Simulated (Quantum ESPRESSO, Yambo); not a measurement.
# PbO (P4/nmm): Bethe-Salpeter spectra with Yambo, part 5 of 5

Aim: the absorption spectrum of PbO (P4/nmm) with electron-hole interaction, and what each part of the kernel does.

Quantum ESPRESSO 7.5 and Yambo 5.3.0; PBE and many-body steps on it, plane waves. Known limits of the many-body steps: not at the basis limit; no spin-orbit coupling; coarse k mesh; bindings not settled in the k mesh.

So far. Step 27 (k mesh (10×10×8)): The lowest state lies at 1.943 eV, 0.152 eV under the direct gap. Step 28 (Triplet (no exchange term)): The lowest triplet lies at 1.942 eV; without spin-orbit coupling triplets are dark, so no spectrum is read.

The database entry behind the starting cell differs from later determinations by our own check (c about 1 % long), so it need not match the best structure at ambient conditions.

**29. Spectrum in a wider window**

Level of this step: Bethe-Salpeter equation on PBE with a scissors shift, plane waves, norm-conserving pseudopotentials (Yambo).

The input, bse20.in:

```
optics
bss
bse
em1s
dipoles
rim_cut
RandQpts= 1000000
RandGvec= 1 RL
Chimod= "HARTREE"
BSKmod= "SEX"
BSEmod= "resonant"
BSSmod= "h"
BSENGexx= 20 Ry
BSENGBlk= 4 Ry
% BSEQptR
 1 | 1 |
%
% BSEBands
 25 | 32 |
%
% BEnRange
 0 | 7 | eV
%
% BDmRange
 0.1 | 0.1 | eV
%
BEnSteps= 141
% BLongDir
 1 | 0 | 0 |
%
% BndsRnXs
 9 | 46 |
%
NGsBlkXs= 4 Ry
% LongDrXs
 1 | 1 | 1 |
%
% KfnQP_E
 -0.044 | 1.0 | 1.0 |
%
BSHayTrs= -0.02
FFTGvecs= 34 Ry
```

Command:

```
> OMP_NUM_THREADS=1 mpirun -n 4 yambo -F bse20.in -J bse20,bse18_W -C bse20 > bse20.log
```

Log:

```text
 Yambo, version 5.3.0

 [02] CORE Variables Setup
 =========================

  [... cell, symmetries and grids as in the set-up ...]

  [02.05] Energies & Occupations
  ==============================

  [X] === General ===
  [X] Electronic Temperature                        :  0.000000  0.000000 [eV K]
  [X] Bosonic    Temperature                        :  0.000000  0.000000 [eV K]
  [X] Finite Temperature mode                       : no
  [X] El. density                                   :  0.70435E+24 [cm-3]
[...]
============================

   [08.01.07] Haydock Solver in the optics basis @q1 using the hermitian scheme
   ============================================================================

   Accuracy (requested)      : -0.020000 [o/o]

   [WARNING] [EPS_extend] Possible inaccuracy in the EPS prolungation

   [WARNING] [EPS_extend] Possible inaccuracy in the EPS prolungation

   [WARNING] [EPS_extend] Possible inaccuracy in the EPS prolungation

[...]
[WARNING] [EPS_extend] Possible inaccuracy in the EPS prolungation

   [WARNING] [EPS_extend] Possible inaccuracy in the EPS prolungation
   Iterations                :   81

 [11] Game Over & Game summary
```

This step gave:

* transitions in the window: 12800
* direct gap of the transition levels: 2.096 eV

Field along x; broadening 0.1 eV; transition window only. Limits: finite bands, cutoff and mesh; no spin-orbit coupling; exciton not shown settled in the k mesh. The ε₂ by photon energy; read off at these points:

| photon energy (eV) | BSE | no electron-hole interaction |
| --- | --- | --- |
| 0.000 | 0.0854 | 0.0573 |
| 0.250 | 0.100 | 0.0654 |
| 0.500 | 0.120 | 0.0755 |
| 0.750 | 0.147 | 0.0883 |
| 1.000 | 0.186 | 0.105 |
| 1.250 | 0.245 | 0.129 |
| 1.500 | 0.351 | 0.163 |
| 1.750 | 0.642 | 0.223 |
| 2.000 | 1.57 | 0.418 |
| 2.250 | 2.41 | 0.740 |
| 2.500 | 4.13 | 1.23 |
| 2.750 | 8.35 | 2.19 |
| 3.000 | 20.8 | 2.77 |
| 3.250 | 15.7 | 7.38 |
| 3.500 | 13.9 | 10.2 |
| 3.750 | 11.2 | 11.8 |
| 3.900 | 8.27 | 14.4 |
| 4.000 | 7.41 | 13.9 |
| 4.250 | 5.69 | 12.3 |
| 4.500 | 5.95 | 9.73 |
| 4.750 | 4.64 | 9.00 |
| 5.000 | 4.42 | 6.57 |
| 5.250 | 3.83 | 6.19 |
| 5.500 | 3.22 | 5.39 |
| 5.750 | 3.11 | 4.53 |
| 6.000 | 2.76 | 4.49 |
| 6.250 | 2.16 | 4.29 |
| 6.500 | 1.64 | 3.58 |
| 6.750 | 1.69 | 2.62 |
| 7.000 | 1.20 | 2.95 |

**30. The runs together**

| run | mesh | transitions | broadening (eV) | direct gap (eV) | lowest state (eV) | binding (eV) | mesh cell's term (eV) | tallest peak (eV) | height |
| --- | --- | --- | --- | --- | --- | --- | --- | --- | --- |
| excitons | 4×4×2 | 512 | 0.1 | 2.096 | 1.721 | 0.374 | 0.454 | 3.05 | 26.2 |
| triplet (no exchange term) | 4×4×2 | 512 | 0.1 | 2.096 | 1.711 | 0.385 | 0.454 | - | - |
| k mesh (4×4×4) | 4×4×4 | 1024 | 0.1 | 2.096 | 1.775 | 0.321 | 0.371 | 2.95 | 19.5 |
| triplet (no exchange term) | 4×4×4 | 1024 | 0.1 | 2.096 | 1.768 | 0.327 | 0.371 | - | - |
| k mesh (6×6×4) | 6×6×4 | 2304 | 0.1 | 2.096 | 1.841 | 0.255 | 0.292 | 3.40 | 21.2 |
| triplet (no exchange term) | 6×6×4 | 2304 | 0.1 | 2.096 | 1.838 | 0.258 | 0.292 | - | - |
| k mesh (6×6×6) | 6×6×6 | 3456 | 0.1 | 2.096 | 1.868 | 0.228 | 0.255 | 3.00 | 18.9 |
| triplet (no exchange term) | 6×6×6 | 3456 | 0.1 | 2.096 | 1.865 | 0.231 | 0.255 | - | - |
| k mesh (8×8×6) | 8×8×6 | 3456 | 0.1 | 2.096 | 1.906 | 0.190 | 0.211 | 3.20 | 19.3 |
| triplet (no exchange term) | 8×8×6 | 3456 | 0.1 | 2.096 | 1.904 | 0.192 | 0.211 | - | - |
| k mesh (10×10×8) | 10×10×8 | 3200 | 0.1 | 2.096 | 1.943 | 0.152 | 0.165 | 3.10 | 13.7 |
| triplet (no exchange term) | 10×10×8 | 3200 | 0.1 | 2.096 | 1.942 | 0.154 | 0.165 | - | - |
| spectrum in a wider window | 10×10×8 | 12800 | 0.1 | 2.096 | - | - | - | 3.00 | 20.8 |

**31. Summary of results**

```yaml
excitons: lowest state 1.721 eV (not settled in the k mesh)
triplet_no_exchange_term: lowest state 1.711 eV (not settled in the k mesh)
k_mesh_4x4x4: lowest state 1.775 eV (not settled in the k mesh)
triplet_no_exchange_term: lowest state 1.768 eV (not settled in the k mesh)
k_mesh_6x6x4: lowest state 1.841 eV (not settled in the k mesh)
triplet_no_exchange_term: lowest state 1.838 eV (not settled in the k mesh)
k_mesh_6x6x6: lowest state 1.868 eV (not settled in the k mesh)
triplet_no_exchange_term: lowest state 1.865 eV (not settled in the k mesh)
k_mesh_8x8x6: lowest state 1.906 eV (not settled in the k mesh)
triplet_no_exchange_term: lowest state 1.904 eV (not settled in the k mesh)
```

What this shows: On the 4×4×2 mesh the lowest exciton lies at 1.721 eV, 0.374 eV below the direct gap; one cell of the mesh carries a screened Coulomb term of 0.45 eV by a cubic estimate, rough for this lattice, so this binding is not shown settled. Triplet (no exchange term), against «excitons (4×4×2)»: the lowest state moves by −0.011 eV (keys changed: BSENGexx). Triplets are dark. k mesh (4×4×4), against «excitons (4×4×2)»: the lowest state moves by +0.054 eV. Triplet (no exchange term), against «k mesh (4×4×4)»: the lowest state moves by −0.007 eV (keys changed: BSENGexx). Triplets are dark. k mesh (6×6×4), against «k mesh (4×4×4)»: the lowest state moves by +0.066 eV. Triplet (no exchange term), against «k mesh (6×6×4)»: the lowest state stays within 0.01 eV (keys changed: BSENGexx). Triplets are dark. k mesh (6×6×6), against «k mesh (6×6×4)»: the lowest state moves by +0.027 eV. Triplet (no exchange term), against «k mesh (6×6×6)»: the lowest state stays within 0.01 eV (keys changed: BSENGexx). Triplets are dark. k mesh (8×8×6), against «k mesh (6×6×6)»: the lowest state moves by +0.038 eV (keys changed: BSEBands, the mesh and the band window). Triplet (no exchange term), against «k mesh (8×8×6)»: the lowest state stays within 0.01 eV (keys changed: BSENGexx). Triplets are dark. A rigid shift treats all transitions alike. In the G0W0 table the openings from the upper filled bands to the empty bands at the same k run from −0.04 to +0.44 eV (median +0.18), where the shift is −0.04 eV, so peaks stand off by such differences. Lines within a few meV of each other can be one level split by numerical noise, or distinct levels. Screening is static and electronic alone, and only transitions inside the band window count. The 4×4×2 mesh is coarse for this cell, which bears on the long-range parts of exchange and screening. Where an edge is built on 6p states of lead, bismuth or thallium, scalar-relativistic gaps usually stand too wide, by a few tenths to over one eV. The many-body steps are scalar-relativistic: spin-orbit coupling is not in them.

[Paths, hosts, dates, memory and timing lines, banners, echoed tables and standing remarks are left out of the program output.]

[Logs are printed without paths, hosts, clocks, repeated set-up lines and the standing remarks that a program may print on its own settings, such as how far it seeks lower states.]

[Runs of the session that timed out or met a known fault of the program may be left out.]

[Hosts, paths, dates, database ids (printed as entryN), source tags and the programs' standing remarks are cut or masked in the printed files.]
